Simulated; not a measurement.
# LiBH4 (Ama2): G0W0 under other settings

Aim: change settings of a G0W0 run on LiBH4 (Ama2) and see what moves.

Method: G0W0 on PBE, plane waves, PAW.

### Step 1. Starting point

The structure is orthorhombic, space group Ama2 (No. 40). The conventional cell has a = 6.395 Å, b = 5.632 Å, c = 5.579 Å, α = 90.00°, β = 90.00°, γ = 90.00°. Nearest to Li lie 8 H at 2.04 to 2.24 Å and 4 B at 2.52 to 2.58 Å. B has 4 H at 1.22 to 1.23 Å and 4 Li at 2.52 to 2.58 Å nearest. Nearest to H lie 1 B at 1.23 Å and 3 H at 1.98 to 2.03 Å and 1 Li at 2.09 Å. Nearest to H lie 1 B at 1.22 Å. Nearest to H lie 1 B at 1.22 Å and 4 H at 1.92 to 2.06 Å and 2 Li at 2.04 Å. Farther neighbours are not listed.

The cell and positions are those that the Materials Project relaxed with its own functionals (PBE, PBE+U or r2SCAN), kept fixed. The default PAW set here is soft_2. Its files were made with PBE.

### Step 2. The base run: 2×4×4 mesh, 68 empty bands, screening to 45 eV

G0W0 replaces the xc potential by the self-energy, built once from these orbitals. Only a window of levels is corrected, while the sums run over the empty bands that the input names.

input.yaml reads:

```yaml
crystal:
  lattice:
    - [6.395167, 0.0, 0.0]
    - [0.0, 2.815843, 2.789496]
    - [0.0, -2.815843, 2.789496]
  atoms:
    - { symbol: Li, position: [0.5, 0.005481, 0.005481] }
    - { symbol: Li, position: [0.0, 0.005481, 0.005481] }
    - { symbol: B, position: [0.75, 0.514749, 0.981264] }
    - { symbol: B, position: [0.25, 0.981264, 0.514749] }
    - { symbol: H, position: [0.594836, 0.52733, 0.163225] }
    - { symbol: H, position: [0.405164, 0.163225, 0.52733] }
    - { symbol: H, position: [0.905164, 0.52733, 0.163225] }
    - { symbol: H, position: [0.094836, 0.163225, 0.52733] }
    - { symbol: H, position: [0.75, 0.738911, 0.773245] }
    - { symbol: H, position: [0.25, 0.773245, 0.738911] }
    - { symbol: H, position: [0.75, 0.256414, 0.810946] }
    - { symbol: H, position: [0.25, 0.810946, 0.256414] }
kpoints:
  mp_grid: { grid: [2, 4, 4] }
hamiltonian:
  xc: pbe
scf:
  occupations: { method: fixed }
gw:
  n_empty_bands: 68
  ecut_chi: 45
  qp_bands: [v4, c4]
  qp_kpoints: band_edges
  screening: { model: contour_deformation }
```

Command:

```console
$ dft run input.yaml --threads 3 --pin off --max-ram 64512MiB --backend cuda --events-out ev --progress --plain --runs-dir out --devices 1 --max-vram 24GiB  # rebuilt from the run's record
```

Numbers of over 12 decimals in the logs are rounded to 6 here.

What it wrote:

```text
GPUs: using 1 of 1 available (devices: 1).
Engine: dft, x86_64-unknown-linux-gnu
Pseudopotentials: kind: paw
Pseudopotential: Li, paw, valence charge 3, recommended cutoff 420 eV (normal), Li.paw
Pseudopotential: B, paw, valence charge 3, recommended cutoff 420 eV (normal), B.paw
Pseudopotential: H, paw, valence charge 1, recommended cutoff 420 eV (normal), H.paw
Functional definition: PBE
  parameter kappa = 0.804
  parameter beta = 0.066725
  exchange = pbe_x(kappa = kappa, mu = beta*pi^2/3)
  correlation = pbe_c(beta = beta)
device memory: the entry about to start is reckoned to put 0.7 GiB on a device that reports 66.6 GiB free (of which the cap on the GPU budget leaves the run 24.0 GiB)
GPU FFT provider: cuFFT
GPU libraries: cuBLAS 13.8.2, cuFFT 12.4.0, cuSOLVER 12.3.4
Crystal: 12 atoms, lattice volume = 100.465 Å³
Basis set: ecut = 420 eV, 1981 PW (Γ)
Bands: 22, of which v1, the nominal top of the filled ones, is band 10 counted from 1 (9 counted from 0)
Symmetry: 4 space group operations
Space group: Ama2 (ITA 40), of the structure as read, at distance tolerance 4.6e-5 Å
k-points: 14 of 32 (time reversal used)
Non-local potential: Li, projectors of the file, l = 0: 3, l = 1: 2, l = 2: 1
Non-local potential: B, projectors of the file, l = 0: 2, l = 1: 2, l = 2: 1
Non-local potential: H, projectors of the file, l = 0: 2, l = 1: 1
PAW form: soft (Blöchl's): semilocal exchange-correlation on the pseudo side does not see the compensation charge
PAW one-centre angular grid: Li, 110 points (default); XC on 64 Gauss nodes
PAW one-centre angular grid: B, 110 points (default); XC on 64 Gauss nodes
PAW one-centre angular grid: H, 110 points (default); XC on 64 Gauss nodes
Initial density: superposition of atomic densities (neutral atoms: chi_scale 0, normalization atom), corrected by the library's trained network
Initial wavefunctions: pseudopotential atomic-orbital guess
GPU buffer pool allocated for 32805 grid points (all kernels)
GPU transforms: local potential and band sums: pruned to the plane-wave sphere, on 45×27×27
Functional: x = pbe(κ = 0.804, μ = 0.219515), c = pbe(β = 0.066725)
SCF iter   1: F=—  HF=-851.973997 eV  |F-HF|=—  |Δ(HF+E_count)|=         —  Δρ=1.08e-3  dr2=7.92e-4  ethr=1.77e-3  ⟨swp⟩=4.6  Hψ=1343  notcnv=0  defer=129
preconditioner: auto → none  [insulator: Δε(μ)=5.425 eV  Ē_g=12.750 eV  n_scr=16 (ndim 8)  ℏωp=14.8 eV  f_vac=0.017  ε∞_Penn≈2.4]
SCF iter   2: F=—  HF=-851.974473 eV  |F-HF|=—  |Δ(HF+E_count)|=   4.76e-4  Δρ=4.89e-4  dr2=1.44e-4  ethr=3.96e-6  ⟨swp⟩=3.0  Hψ=588  notcnv=0  defer=140
SCF iter   3: F=—  HF=-851.974729 eV  |F-HF|=—  |Δ(HF+E_count)|=   2.56e-4  Δρ=1.27e-4  dr2=1.54e-5  ethr=7.20e-7  ⟨swp⟩=2.0  Hψ=392  notcnv=0  defer=140
[...]
--- Per-component energies (eV) ---
  E_band       = -255.042980
  E_kinetic    = 254.976171
  E_local      = -568.654131  (includes V_loc(G=0)·N_el)
  E_nonlocal   = -30.750375
  E_hartree    = 162.384006
  E_xc         = -159.406924
  E_vxc        = -198.724404  (∫ρ·V_xc dr)
  E_paw        = -203.947533  (= ΣΔE_a)
  E_vpaw       = -36.647926  (= ΣTr[D̂ρ^β])
  E_aug_tail   = -0.010420  (compensation charges beyond the density's cutoff)
  E_ewald      = -306.565537
  E_smearing   = -0.000000  (= −TS)
  E_closure    = -0.000000  (closes the sum)
  Σ components = -851.974743   (vs F -851.974743, Δ=0.00e0)
--- Band table (eV; the first three rows and the last of 14) ---
  k-point 0: bands = [... 6 lower, -2.9118, -2.3305, -2.2564, -2.1805, 4.2108, 5.2121, 6.4673, 6.6497, ... 8 higher]
  k-point 1: bands = [... 6 lower, -3.1987, -2.5932, -2.5786, -2.1011, 4.8290, 5.9316, 6.3737, 7.0679, ... 8 higher]
  k-point 2: bands = [... 6 lower, -3.6539, -3.0313, -2.3852, -2.1128, 5.6223, 6.2153, 6.3263, 6.4707, ... 8 higher]
  k-point 13: bands = [... 6 lower, -3.5633, -3.5633, -3.0311, -3.0311, 4.1153, 4.1153, 6.6772, 6.6772, ... 8 higher]
--- G₀W₀: contour deformation, 5 samples at zero and on the imaginary axis and 1 off it, 32 q-points, 68 empty bands' worth ---
  eigenvalues of the whole cell's RPA ε∞ on this k-mesh (on a slab, of 1 + 4πα/V) = 2.4437, 2.4645, 2.4702; static W/v taken at q = 0 is 0.406888
  gw.qp_kpoints: band_edges: 11 of 14 stored k-points solved, in 1 pass; an edge of the gap read off the rows below is read off those points alone
    valence top: of the k-points left out ik 4 came nearest to being solved in a further pass, in band 10 (counted from 1, as in the quasiparticle table): it holds the edge there only if its correction is more favourable than any solved in that band by at least 0.509 eV; those differ by 0.189 eV
    conduction bottom: of the k-points left out ik 4 came nearest to being solved in a further pass, in band 11 (counted from 1, as in the quasiparticle table): it holds the edge there only if its correction is more favourable than any solved in that band by at least 0.795 eV; those differ by 0.286 eV
    ik  band        ε_KS         Σx   Σc(E_QP)       V_xc       Z   E_QP_lin       E_QP  E_QP is
     0     7     -2.9118   -16.9894     2.9050   -12.5489  0.8069    -4.4745    -4.4472  root
     0     8     -2.3305   -17.1758     2.7317   -13.0101  0.8130    -3.7859    -3.7644  root
     0     9     -2.2564   -17.1484     2.7031   -13.0458  0.8139    -3.6758    -3.6559  root
     0    10     -2.1805   -17.0884     2.6826   -13.0147  0.8141    -3.5912    -3.5715  root
     0    11      4.2108    -3.8435    -3.0803    -7.9814  0.8489     5.2772     5.2683  root
     0    12      5.2121    -4.8624    -3.3302    -9.3235  0.8389     6.3545     6.3430  root
     0    13      6.4673    -3.8837    -3.3078    -8.4711  0.8445     7.7616     7.7468  root
     0    14      6.6497    -3.5191    -3.4043    -8.3622  0.8435     8.1079     8.0884  root
[...]
13    11      4.1153    -3.7332    -2.9497    -7.6560  0.8505     5.0958     5.0883  root
    13    12      4.1153    -3.7332    -2.9497    -7.6560  0.8505     5.0958     5.0883  root
    13    13      6.6772    -3.6199    -3.2769    -8.0945  0.8430     7.8884     7.8749  root
    13    14      6.6772    -3.6199    -3.2769    -8.0945  0.8430     7.8884     7.8749  root
[key lines of the parts left out:]
SCF converged after 6 iterations
Free energy (F): -851.974743 eV
Fermi energy:    -2.101070 eV
```

The job ended after 9.1 s (1 × NVIDIA H100 80GB HBM3 (shared by 3 runs) with 3 threads of AMD EPYC 7R13 (Zen 3), shared host; peak memory 1.1 GiB).

In the SCF lines HF is the Harris–Foulkes energy and dr2 the Hartree energy of the density residual, in eV; the loop may stop once dr2 is under the threshold and the program's other checks hold. Hψ counts applications of the Hamiltonian.

This step gave:

```yaml
bands_summed: 78
rpa_eps_infinity_on_this_mesh_eigenvalues: 2.444, 2.465, 2.470
plane_waves_in_the_screening_matrix: 67
q_points_in_the_mesh: 32
g0w0_gap_on_the_mesh: 7.652 eV
k_of_the_valence_top: 0, 0, 0.25
k_of_the_conduction_bottom: 0, -0.5, -0.5
starting_gap_on_the_mesh: 5.416 eV
z_at_the_valence_top: 0.8140
z_at_the_conduction_bottom: 0.8544
least_direct_g0w0_gap_on_the_computed_points: 8.611 eV
```

The gap on the mesh goes from 5.42 eV to 7.65 eV, a correction of +2.24 eV. Between the two edge states, bare exchange in place of the xc potential would open the gap by 7.85 eV, and correlation takes back 5.62 eV.

### Step 3. Variant: static remainder

This step: G0W0 on PBE, plane waves, norm-conserving pseudopotentials.

Edit input.yaml of step 2 so:

```diff
@@ -22,2 +22,3 @@
   xc: pbe
+  pseudopotentials: { kind: nc }
 scf:
@@ -25,4 +26,4 @@
 gw:
-  n_empty_bands: 68
-  ecut_chi: 45
+  n_empty_bands: 106
+  ecut_chi: 100
   qp_bands: [v4, c4]
@@ -30 +31,2 @@
   screening: { model: contour_deformation }
+  static_remainder: true
```

What it wrote:

```text
Warning: gw takes pair_densities: pseudo, which can misplace gaps by tens of per cent, since gw.static_remainder lacks the terms of the atoms
GPUs: using 1 of 1 available (devices: 1).
[...]
GPU FFT provider: cuFFT
GPU libraries: cuBLAS 13.8.2, cuFFT 12.4.0, cuSOLVER 12.3.4
Crystal: 12 atoms, lattice volume = 100.465 Å³
Basis set: ecut = 1116 eV, 8539 PW (Γ)
Bands: 22, of which v1, the nominal top of the filled ones, is band 10 counted from 1 (9 counted from 0)
Symmetry: 4 space group operations
[...]
k-points: 14 of 32 (time reversal used)
[...]
GPU buffer pool allocated for 145800 grid points (all kernels)
[...]
SCF iter   1: F=—  HF=-691.011760 eV  |F-HF|=—  |Δ(HF+E_count)|=         —  Δρ=9.69e-2  dr2=1.26e1  ethr=3.10e-3  ⟨swp⟩=4.7  Hψ=1400  notcnv=0  defer=134
[...]
SCF iter   7: F=-686.578969 eV  HF=-686.578969 eV  |F-HF|=1.44e-8  |Δ(HF+E_count)|=   3.51e-7  Δρ=5.53e-6  dr2=4.57e-8  ethr=5.00e-10  ⟨swp⟩=12.6  Hψ=2234  notcnv=0
SCF 1 converged in 7 iterations: F = -686.578969 eV  dr2 = 4.57e-8
[...]
NSCF: frozen V_eff on 14 k-points, pencils in batches of 32, up to order 88
[...]
NSCF: frozen V_eff on 14 k-points
G₀W₀ screening: q 1/14
[... further progress lines ...]
[...]
SCF converged after 7 iterations
Free energy (F): -686.578969 eV
[...]
Internal energy: -686.578969 eV  (E = F + TS)
E sigma→0 (E₀):  -686.578969 eV
Fermi energy:    -2.139985 eV
[...]
--- Band table (eV; the first three rows and the last of 14) ---
  k-point 0: bands = [... 6 lower, -2.9505, -2.3695, -2.2955, -2.2195, 4.1738, 5.1762, 6.4292, 6.6111, ... 8 higher]
  k-point 1: bands = [... 6 lower, -3.2375, -2.6321, -2.6174, -2.1400, 4.7916, 5.8950, 6.3351, 7.0293, ... 8 higher]
  k-point 2: bands = [... 6 lower, -3.6926, -3.0700, -2.4241, -2.1519, 5.5841, 6.1767, 6.2879, 6.4330, ... 8 higher]
  k-point 13: bands = [... 6 lower, -3.6018, -3.6018, -3.0701, -3.0701, 4.0773, 4.0773, 6.6393, 6.6393, ... 8 higher]
[...]
static-remainder magnitude (band-truncation diagnostic): 0.5034 eV
[...]
0     7     -2.9505   -16.8282     2.4859   -12.3659  0.7985    -4.9741    -4.9270  root
     0     8     -2.3695   -16.9906     2.2589   -12.7986  0.8041    -4.3433    -4.3026  root
     0     9     -2.2955   -16.9575     2.2258   -12.8281  0.8049    -4.2375    -4.1991  root
     0    10     -2.2195   -16.8912     2.2047   -12.7906  0.8052    -4.1534    -4.1154  root
     0    11      4.1738    -3.6160    -3.2811    -7.7373  0.8488     5.0193     5.0139  root
     0    12      5.1762    -4.0771    -3.5695    -8.4944  0.8377     6.0302     6.0240  root
     0    13      6.4292    -3.7374    -3.5616    -8.3288  0.8446     7.4682     7.4590  root
     0    14      6.6111    -3.4812    -3.6497    -8.3255  0.8438     7.8184     7.8056  root
[...]
13    11      4.0773    -3.6418    -3.1506    -7.5637  0.8498     4.8531     4.8485  root
    13    12      4.0773    -3.6418    -3.1506    -7.5637  0.8498     4.8531     4.8485  root
    13    13      6.6393    -3.5278    -3.5321    -7.9938  0.8422     7.5811     7.5732  root
    13    14      6.6393    -3.5278    -3.5321    -7.9938  0.8422     7.5811     7.5732  root
```

The job ended after 7.9 s (1 × NVIDIA H100 80GB HBM3 (shared by 3 runs) with 3 threads; peak memory 1.4 GiB; 12 s of CPU time).

Against the base:

```
              setting         base          variant
                files  default PAW  norm-conserving
          empty bands           68              106
screening cutoff (eV)           45              100
     static remainder            -             true
```

```csv
quantity,variant,base
starting gap on the mesh,5.418,5.416
G0W0 gap on the mesh,8.029,7.652
least direct G0W0 gap on the computed points,8.912,8.611
Z at the valence top,0.805,0.814
Z at the conduction bottom,0.855,0.854
```

### Step 4. Results

- base: 7.65 eV, 9.1 s
- static remainder: 8.03 eV, 7.9 s

Static remainder: the gap moves by +0.38 eV (the plane-wave cutoff goes from 420 to 1116 eV); such settings are too crude to quote. The variant differs from the base in files, empty bands, screening cutoff and static remainder together, so the change can't be laid to one of them. This option needs pseudo pair densities, which the log warns can misplace gaps. All runs here use a coarse mesh and modest cutoffs; they test settings and are not final values. The 2×4×4 mesh is coarse for this cell (its supercell is 13 Å along the shortest edge). The RPA ε∞ on it, from the PBE start, is 2.44, 2.46 and 2.47; such meshes misread the long-range screening, most where the gap is narrow.

[Paths, hosts, dates, memory and timing lines, banners, echoed tables and standing remarks are left out of the program output.]

[Logs are printed without paths, hosts, clocks, repeated set-up lines and the standing remarks that a program may print on its own settings, such as how far it seeks lower states.]

[Runs of the session that timed out or met a known fault of the program may be left out.]

[Cells called generated may have been cut or substituted from an entry of the Crystallography Open Database or the Materials Project.]

[Hosts, paths, dates, database ids (printed as entryN), source tags and the programs' standing remarks are cut or masked in the printed files.]
